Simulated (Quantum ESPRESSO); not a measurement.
# LaNiO3: spin-resolved density of states

Where do the states of the two spins of LaNiO3 lie?

Main program and level: Quantum ESPRESSO 7.5; LDA; plane waves with GBRV 1.5 LDA potentials, no spin-orbit coupling.

**1. The starting structure**

Symmetry: R-3c, No. 167, trigonal system. The conventional cell has a = 5.454 Å, b = 5.454 Å, c = 13.106 Å, α = 90.00°, β = 90.00°, γ = 120.00°. Nearest to La lie 12 O at 2.47 to 2.98 Å. Nearest to Ni lie 6 O at 1.93 Å. O has 2 Ni at 1.93 Å and 4 La at 2.47 to 2.98 Å nearest. Farther neighbours and most contacts between anions are not listed.

Coordinates:

```cif
data_structure
_symmetry_space_group_name_H-M 'R-3c:H'
_symmetry_Int_Tables_number 167
_cell_length_a 5.4536
_cell_length_b 5.4536
_cell_length_c 13.1062
_cell_angle_alpha 90.000
_cell_angle_beta 90.000
_cell_angle_gamma 120.000
_cell_volume 337.58
loop_
_atom_site_label
_atom_site_type_symbol
_atom_site_symmetry_multiplicity
_atom_site_Wyckoff_symbol
_atom_site_fract_x
_atom_site_fract_y
_atom_site_fract_z
_atom_site_occupancy
La1 La 6 a 0.33333 0.66667 0.91667 1
Ni1 Ni 6 b 0.00000 0.00000 0.00000 1
O1 O 18 e 0.54670 0.00000 0.25000 1
```

The cell comes from the Crystallography Open Database.

**2. Ground-state run**

This state came out lowest in a comparison of starts that is told elsewhere.

Contents of pw.in:

```
&CONTROL
  calculation = 'scf'
  prefix = 'pwscf'
  outdir = './tmp'
  pseudo_dir = './pseudo'
  disk_io = 'low'
/
&SYSTEM
  ibrav = 0
  celldm(1) = 8
  nat = 10
  ntyp = 4
  ecutwfc = 40
  ecutrho = 280
  nbnd = 65
  occupations = 'smearing'
  smearing = 'fd'
  degauss = 0.00367493
  nspin = 2
  starting_magnetization(1) = 0
  starting_magnetization(2) = 0.1111
  starting_magnetization(3) = -0.1111
  starting_magnetization(4) = 0
/
&ELECTRONS
  conv_thr = 2d-08
  electron_maxstep = 150
  mixing_beta = 0.3
/
ATOMIC_SPECIES
La    138.9055 la_lda_v1.uspp.F.UPF
Ni1    58.6934 ni_lda_v1.4.uspp.F.UPF
Ni2    58.6934 ni_lda_v1.4.uspp.F.UPF
O      15.9990 o_lda_v1.2.uspp.F.UPF
CELL_PARAMETERS alat
   0.6441131495787    0.3718789002916    1.0319636889326
  -0.6441131495787    0.3718789002916    1.0319636889326
   0.0000000000000   -0.7437578006069    1.0319636889326
ATOMIC_POSITIONS crystal
La      0.2500000000    0.2500000000    0.2500000000
La      0.7500000000    0.7500000000    0.7500000000
Ni1     0.0000000000    0.0000000000    0.0000000000
Ni2     0.5000000000    0.5000000000    0.5000000000
O       0.7967000000    0.7033000000    0.2500000000
O       0.2500000000    0.7967000000    0.7033000000
O       0.7033000000    0.2500000000    0.7967000000
O       0.2033000000    0.2967000000    0.7500000000
O       0.7500000000    0.2033000000    0.2967000000
O       0.2967000000    0.7500000000    0.2033000000
K_POINTS automatic
4 4 4 0 0 0
```

On the command line:

```
$ OMP_NUM_THREADS=1 mpirun -n 4 pw.x -nk 4 -in pw.in > pw.out
```

The log of the run:

```text
Program PWSCF v.7.5 starts

     Message from routine setup:
     using ibrav=0 with symmetry is DISCOURAGED, use correct ibrav instead

     K-points division:     npool     =       4
     Subspace diagonalization in iterative solution of the eigenvalue problem:

     bravais-lattice index     =            0
     lattice parameter (alat)  =       8.0000  a.u.
     unit-cell volume          =     759.3628 (a.u.)^3
     number of atoms/cell      =           10
     number of atomic types    =            4
     number of electrons       =        94.00
     number of Kohn-Sham states=           65
     kinetic-energy cutoff     =      40.0000  Ry
     charge density cutoff     =     280.0000  Ry
     scf convergence threshold =      2.0E-08
     mixing beta               =       0.3000
     number of iterations used =            8  plain     mixing
     Exchange-correlation= SLA  PZ   NOGX NOGC
                           (   1   1   0   0   0   0   0)

     celldm(1)=   8.000000  celldm(2)=   0.000000  celldm(3)=   0.000000
     celldm(4)=   0.000000  celldm(5)=   0.000000  celldm(6)=   0.000000

     crystal axes: (cart. coord. in units of alat)
               a(1) = (   0.644113   0.371879   1.031964 )
               a(2) = (  -0.644113   0.371879   1.031964 )
               a(3) = (   0.000000  -0.743758   1.031964 )

     reciprocal axes: (cart. coord. in units 2 pi/alat)
               b(1) = (  0.776261  0.448175  0.323009 )
               b(2) = ( -0.776261  0.448175  0.323009 )
               b(3) = (  0.000000 -0.896349  0.323009 )

     PseudoPot. # 1 for La read from file:
     la_lda_v1.uspp.F.UPF
     Pseudo is Ultrasoft + core correction, Zval = 11.0

     PseudoPot. # 2 for Ni read from file:
     ni_lda_v1.4.uspp.F.UPF
     Pseudo is Ultrasoft + core correction, Zval = 18.0

     PseudoPot. # 3 for Ni read from file:
     ni_lda_v1.4.uspp.F.UPF
     Pseudo is Ultrasoft + core correction, Zval = 18.0

     PseudoPot. # 4 for O  read from file:
     o_lda_v1.2.uspp.F.UPF
     Pseudo is Ultrasoft + core correction, Zval =  6.0

     atomic species   valence    mass     pseudopotential
     La               11.00   138.90550     La( 1.00)
     Ni1              18.00    58.69340     Ni( 1.00)
     Ni2              18.00    58.69340     Ni( 1.00)
     O                 6.00    15.99900     O ( 1.00)

     Starting magnetic structure
     atomic species   magnetization
     La              0.000
     Ni1             0.111
     Ni2            -0.111
     O               0.000

      6 Sym. Ops., with inversion, found

   Cartesian axes

     site n.     atom                  positions (alat units)
         1        La     tau(   1) = (   0.0000000  -0.0000000   0.7739728  )
         2        La     tau(   2) = (   0.0000000  -0.0000000   2.3219183  )
         3        Ni1    tau(   3) = (   0.0000000   0.0000000   0.0000000  )
         4        Ni2    tau(   4) = (   0.0000000  -0.0000000   1.5479455  )
         5        O      tau(   5) = (   0.0601602   0.3718789   1.8059365  )
         6        O      tau(   6) = (  -0.3521367  -0.1338392   1.8059365  )
         7        O      tau(   7) = (   0.2919765  -0.2380397   1.8059365  )
         8        O      tau(   8) = (  -0.0601602  -0.3718789   1.2899546  )
         9        O      tau(   9) = (   0.3521367   0.1338392   1.2899546  )
        10        O      tau(  10) = (  -0.2919765   0.2380397   1.2899546  )

     number of k points=    14  Fermi-Dirac smearing, width (Ry)=  0.0037
                       cart. coord. in units 2pi/alat
        k(    1) = (   0.0000000   0.0000000   0.0000000), wk =   0.0156250
        k(    2) = (   0.0000000  -0.2240873   0.0807522), wk =   0.0937500
        k(    3) = (   0.0000000   0.4481746  -0.1615044), wk =   0.0468750
        k(    4) = (  -0.1940653  -0.1120436   0.1615044), wk =   0.0937500
        k(    5) = (  -0.1940653   0.5602182  -0.0807522), wk =   0.0937500
        [... 9 further k-points ...]

     Dense  grid:    60097 G-vectors     FFT dimensions: (  60,  60,  60)

     Smooth grid:    25971 G-vectors     FFT dimensions: (  45,  45,  45)

     Check: negative core charge=   -0.000007
     Generating pointlists ...
     new r_m :   0.2409 (alat units)  1.9270 (a.u.) for type    1
     new r_m :   0.1883 (alat units)  1.5067 (a.u.) for type    2
     new r_m :   0.1883 (alat units)  1.5067 (a.u.) for type    3
     new r_m :   0.1883 (alat units)  1.5067 (a.u.) for type    4

     Initial potential from superposition of free atoms

     starting charge      89.9427, renormalised to      94.0000

     negative rho (up, down):  8.715E-02 8.715E-02
     Starting wfcs are   90 randomized atomic wfcs

     Self-consistent Calculation

     iteration #  1     ecut=    40.00 Ry     beta= 0.30
     Davidson diagonalization with overlap
     ethr =  1.00E-02,  avg # of iterations =  2.3

     total energy              =   -1048.58395133 Ry
     estimated scf accuracy    <      85.47677994 Ry

     total magnetization       =     0.00 Bohr mag/cell
     absolute magnetization    =     2.29 Bohr mag/cell

     iteration #  2     ecut=    40.00 Ry     beta= 0.30
     Davidson diagonalization with overlap
     ethr =  1.00E-02,  avg # of iterations =  4.9

     negative rho (up, down):  4.551E-04 4.568E-04

     total energy              =   -1087.64724401 Ry
     estimated scf accuracy    <      53.09943610 Ry

     total magnetization       =    -0.00 Bohr mag/cell
     absolute magnetization    =     0.23 Bohr mag/cell

     [... further iterations left out ...]

     iteration # 21     ecut=    40.00 Ry     beta= 0.30
     Davidson diagonalization with overlap
     ethr =  2.07E-10,  avg # of iterations =  2.0

     negative rho (up, down):  6.536E-02 6.536E-02

     total energy              =   -1085.33471344 Ry
     estimated scf accuracy    <       0.00000004 Ry

     total magnetization       =    -0.00 Bohr mag/cell
     absolute magnetization    =     0.00 Bohr mag/cell

     iteration # 22     ecut=    40.00 Ry     beta= 0.30
     Davidson diagonalization with overlap
     ethr =  4.14E-11,  avg # of iterations =  2.0

     negative rho (up, down):  6.537E-02 6.537E-02

     Magnetic moment per site  (integrated on atomic sphere of radius R)
     atom   1 (R=0.241)  charge=  6.5394  magn= -0.0000
     atom   2 (R=0.241)  charge=  6.5394  magn= -0.0000
     atom   3 (R=0.188)  charge= 15.2794  magn= -0.0010
     atom   4 (R=0.188)  charge= 15.2794  magn= -0.0010
     atom   5 (R=0.188)  charge=  5.2764  magn= -0.0001
     atom   6 (R=0.188)  charge=  5.2764  magn= -0.0001
     atom   7 (R=0.188)  charge=  5.2764  magn= -0.0001
     atom   8 (R=0.188)  charge=  5.2764  magn= -0.0001
     atom   9 (R=0.188)  charge=  5.2764  magn= -0.0001
     atom  10 (R=0.188)  charge=  5.2764  magn= -0.0001

     End of self-consistent calculation

     [... lines left out ...]
     the Fermi energy is    12.8583 ev

!    total energy              =   -1085.33471345 Ry
     estimated scf accuracy    <          1.3E-09 Ry
     smearing contrib. (-TS)   =      -0.00307575 Ry
     internal energy E=F+TS    =   -1085.33163770 Ry

     The total energy is F=E-TS. E is the sum of the following terms:
     one-electron contribution =    -592.39915908 Ry
     hartree contribution      =     357.86993741 Ry
     xc contribution           =    -211.13521770 Ry
     ewald contribution        =    -639.66719833 Ry

     total magnetization       =    -0.00 Bohr mag/cell
     absolute magnetization    =     0.00 Bohr mag/cell

     convergence has been achieved in  22 iterations

=------------------------------------------------------------------------------=
   JOB DONE.
=------------------------------------------------------------------------------=
```

The job ended after 88 s (4 MPI ranks of Arm Neoverse V2, shared host; peak memory 1.1 GiB).

Spin moment in the atom's sphere by atom:

```csv
atom,spin moment in the atom's sphere (μB)
La1,0.0000
La2,0.0000
Ni3,-0.0010
Ni4,-0.0010
O5,-0.0001
O6,-0.0001
O7,-0.0001
O8,-0.0001
O9,-0.0001
O10,-0.0001
```

Read from the output:

```yaml
smearing_term_ts: 0.04185 eV
magnetization: 0 μB
absolute_magnetization: 0 μB
final_state: non-magnetic
```

(Continued in part 2 of 2.)

[Logs and program files are shortened in this print: banners, set-up blocks, solver, clock and traceback lines can be left out without a mark of their own.]

[Logs are printed without paths, hosts, clocks, repeated set-up lines and the standing remarks that a program may print on its own settings, such as how far it seeks lower states.]

[Hosts, paths, dates, database ids (printed as entryN), source tags and the programs' standing remarks are cut or masked in the printed files.]

[Where a cell is said to come from a database of computed structures, the database is the Materials Project.]
